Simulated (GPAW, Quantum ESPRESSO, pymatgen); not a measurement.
# How much do settings move the PBEsol cell of HfV2?, part 2 of 2

The experiment: a structure determination of HfV2 (Journal of the Less-Common Metals 15 13 1968; from the Crystallography Open Database) gives coordinates of symmetry Fd-3m and, in the standard setting, a = 7.3980 Å; the temperature isn't stated. Of 2 other database entries left by a screen for date, conditions and known doubts (one for each paper, copies merged, outliers from papers on other subjects dropped), 2 agree within 0.3 % on the edges; their volumes differ by -0.5 to +0.6 %. The runs start from another database entry of the same phase, one of these (a = 7.3870 Å). The calculations give a static lattice, without the thermal and zero-point expansion that the measured cell holds, so a cell somewhat smaller than measured can be the better one. Before PBEsol is judged against this, how far do numerical settings move its result?

Plane-wave DFT relaxations.

So far. Step 2 (PBEsol, the base run (Quantum ESPRESSO, GBRV 1.5 …): PBEsol: volume error -7.1 %. Step 3 (PBEsol, k-mesh 4×4×4): PBEsol, k-mesh 4×4×4: volume error -7.1 %, against -7.1 % for PBEsol; the edges move by 0.03 % at most. The moment changes too, from 0.00 to 0.46 μB, and moment and volume are coupled.

**4. PBEsol, cutoff 735 eV**

Level of this step: DFT, PBEsol, plane waves, GBRV 1.5 ultrasoft potentials, scalar-relativistic, ferromagnetic start, cell and ions relaxed at zero pressure, no thermal or zero-point expansion (Quantum ESPRESSO).

This run takes the base input with another plane-wave cutoff, for wavefunctions and density alike. Stress converges more slowly with the basis than energy does, so cells feel a low cutoff first.

Input file pw.in:

```
&control
  calculation = 'vc-relax'
  pseudo_dir = './'
  outdir = './tmp'
  disk_io = 'none'
  tstress = .true.
  tprnfor = .true.
  forc_conv_thr = 3.89e-04
  etot_conv_thr = 1.0e-4
  nstep = 60
/
&system
  ibrav = 0
  nat = 6
  ntyp = 2
  ecutwfc = 54
  ecutrho = 324
  occupations = 'smearing'
  smearing = 'fd'
  degauss = 0.00367
  nspin = 2
  starting_magnetization(2) = 0.40
/
&electrons
  conv_thr = 3.0e-08
  mixing_beta = 0.4
  electron_maxstep = 120
/
&ions
/
&cell
  press_conv_thr = 0.15
/
ATOMIC_SPECIES
  Hf 178.490 hf_pbesol_v1.uspp.F.UPF
  V 50.941 v_pbesol_v1.4.uspp.F.UPF
CELL_PARAMETERS angstrom
  0.00000000 3.69350000 3.69350000
  3.69350000 0.00000000 3.69350000
  3.69350000 3.69350000 0.00000000
ATOMIC_POSITIONS crystal
  Hf 0.00000000 0.00000000 0.00000000
  Hf 0.25000000 0.25000000 0.25000000
  V 0.62500000 0.62500000 0.62500000
  V 0.12500000 0.62500000 0.62500000
  V 0.62500000 0.62500000 0.12500000
  V 0.62500000 0.12500000 0.62500000
K_POINTS automatic
  8 8 8 0 0 0
```

On the command line:

```sh
$ OMP_NUM_THREADS=1 mpirun -n 8 pw.x -nk 8 -in pw.in > pw.x.log
```

Log:

```text
[banner, memory and clock lines left out]
Program PWSCF v.7.5 starts

          URL

     Message from routine setup:
     using ibrav=0 with symmetry is DISCOURAGED, use correct ibrav instead

     G-vector sticks info

     bravais-lattice index     =            0
     lattice parameter (alat)  =       9.8708  a.u.
     unit-cell volume          =     680.0501 (a.u.)^3
     number of atoms/cell      =            6
[...]
Computing stress (Cartesian axis) and pressure

     negative rho (up, down):  1.142E-01 1.142E-01
          total   stress  (Ry/bohr**3)                   (kbar)     P=       -0.13
[...]
0.00000000  -0.00000091  -0.00000000            0.00       -0.13       -0.00
  -0.00000000  -0.00000000  -0.00000091           -0.00       -0.00       -0.13

     Message from routine punch:
     Nothing written, as per user request (disk_io='none')

     [... timings left out ...]
[key lines of the parts left out:]
!    total energy              =    -896.98901083 Ry
total magnetization       =     0.00 Bohr mag/cell
the Fermi energy is    16.0714 ev
convergence has been achieved in  28 iterations
```

It took 6.9 min on 8 MPI ranks of Arm Neoverse V2, shared host; peak memory 1.6 GiB; 55 min of CPU time.

Conventional cell: a = 7.2216 Å (-2.38 %); volume 15.692 Å³ an atom; the starting moments died out.

PBEsol, cutoff 735 eV: volume error -7.0 %, against -7.1 % for PBEsol; the edges move by 0.06 % at most.

**5. PBEsol, k-mesh 6×6×6**

This run takes the base input with another k-mesh, to see whether the cell has converged in Brillouin-zone sampling.

Edit pw.in of step 4 so:

```diff
@@ -15,4 +15,4 @@
   ntyp = 2
-  ecutwfc = 54
-  ecutrho = 324
+  ecutwfc = 40
+  ecutrho = 240
   occupations = 'smearing'
@@ -48,2 +48,2 @@
 K_POINTS automatic
-  8 8 8 0 0 0
+  6 6 6 0 0 0
```

Log:

```text
[banner, memory and clock lines left out]
Program PWSCF v.7.5 starts

          URL

     Message from routine setup:
     using ibrav=0 with symmetry is DISCOURAGED, use correct ibrav instead

     G-vector sticks info

     bravais-lattice index     =            0
     lattice parameter (alat)  =       9.8708  a.u.
     unit-cell volume          =     680.0501 (a.u.)^3
     number of atoms/cell      =            6
[...]
Computing stress (Cartesian axis) and pressure

     negative rho (up, down):  1.155E-01 1.155E-01
          total   stress  (Ry/bohr**3)                   (kbar)     P=       -0.83
[...]
0.00000000  -0.00000566  -0.00000000            0.00       -0.83       -0.00
  -0.00000000  -0.00000000  -0.00000566           -0.00       -0.00       -0.83

     Message from routine punch:
     Nothing written, as per user request (disk_io='none')

     [... timings left out ...]
[key lines of the parts left out:]
!    total energy              =    -896.98540683 Ry
total magnetization       =     0.00 Bohr mag/cell
the Fermi energy is    16.0911 ev
convergence has been achieved in  22 iterations
```

Run time: 2.2 min. Hardware: 8 MPI ranks; peak memory 1.2 GiB.

Conventional cell: a = 7.2189 Å (-2.42 %); volume 15.675 Å³ an atom; the starting moments died out.

PBEsol, k-mesh 6×6×6: volume error -7.1 %, against -7.1 % for PBEsol; the edges move by 0.02 % at most.

**6. PBEsol, k-mesh 10×10×10**

This run takes the base input with another k-mesh, to see whether the cell has converged in Brillouin-zone sampling.

Edit pw.in of step 5 so:

```diff
@@ -48,2 +48,2 @@
 K_POINTS automatic
-  6 6 6 0 0 0
+  10 10 10 0 0 0
```

Log:

```text
[banner, memory and clock lines left out]
Program PWSCF v.7.5 starts

          URL

     Message from routine setup:
     using ibrav=0 with symmetry is DISCOURAGED, use correct ibrav instead

     G-vector sticks info

     bravais-lattice index     =            0
     lattice parameter (alat)  =       9.8708  a.u.
     unit-cell volume          =     680.0501 (a.u.)^3
     number of atoms/cell      =            6
[...]
Computing stress (Cartesian axis) and pressure

     negative rho (up, down):  1.154E-01 1.154E-01
          total   stress  (Ry/bohr**3)                   (kbar)     P=       -0.89
[...]
-0.00000000  -0.00000603   0.00000000           -0.00       -0.89        0.00
   0.00000000   0.00000000  -0.00000603            0.00        0.00       -0.89

     Message from routine punch:
     Nothing written, as per user request (disk_io='none')

     [... timings left out ...]
[key lines of the parts left out:]
!    total energy              =    -896.98600728 Ry
total magnetization       =    -0.00 Bohr mag/cell
the Fermi energy is    16.1064 ev
convergence has been achieved in  25 iterations
```

It took 5.4 min on 8 MPI ranks; peak memory 1.4 GiB.

Conventional cell: a = 7.2174 Å (-2.44 %); volume 15.665 Å³ an atom; the starting moments died out.

PBEsol, k-mesh 10×10×10: volume error -7.1 %, against -7.1 % for PBEsol; the edges move by 0.00 % at most.

**7. All runs together**

```tsv
run	Δa (%)	ΔV (%)	wall time
PBEsol	-2.44	-7.1	3.8 min
PBEsol, k-mesh 4×4×4	-2.42	-7.1	87 s
PBEsol, cutoff 735 eV	-2.38	-7.0	6.9 min
PBEsol, k-mesh 6×6×6	-2.42	-7.1	2.2 min
PBEsol, k-mesh 10×10×10	-2.44	-7.1	5.4 min
```

Quantum ESPRESSO times are on 8 MPI ranks of Arm Neoverse V2, shared host.

**8. Results**

```json
{
 "measured volume": "16.871 Å³ an atom",
 "PBEsol, base settings": "15.665 Å³ an atom (-7.1 %)",
 "range over the runs of the table": "-7.1 to -7.0 %"
}
```

What this shows: Among the runs of the table, settings move the PBEsol volume by 0.2 points at most (PBEsol, cutoff 735 eV) and single edges by 0.06 %, against a volume error of -7.1 % in the base run. A denser mesh and a higher cutoff move no edge by more than 0.06 %. Thermal and zero-point motion add to the measured volume, from a few tenths of a percent in stiff or open networks to a few percent in soft salts, soft metals and crystals of the lightest elements. A static lattice lacks it, so the fair target lies below the measured volume, by an amount that wasn't calculated. The other entries differ from the reference by up to 0.6 % in volume. No run shown here has spin-orbit coupling, which can matter for elements this heavy. The series held 11 more runs that this account leaves out, of which 2 used unsound settings on purpose and 2 others didn't finish. Their results may lie outside the ranges given here.

[Logs are printed without paths, hosts, clocks, repeated set-up lines and the standing remarks that a program may print on its own settings, such as how far it seeks lower states.]

[Hosts, paths, dates, database ids (printed as entryN), source tags and the programs' standing remarks are cut or masked in the printed files.]

[Quantum ESPRESSO's closing line is left out.]
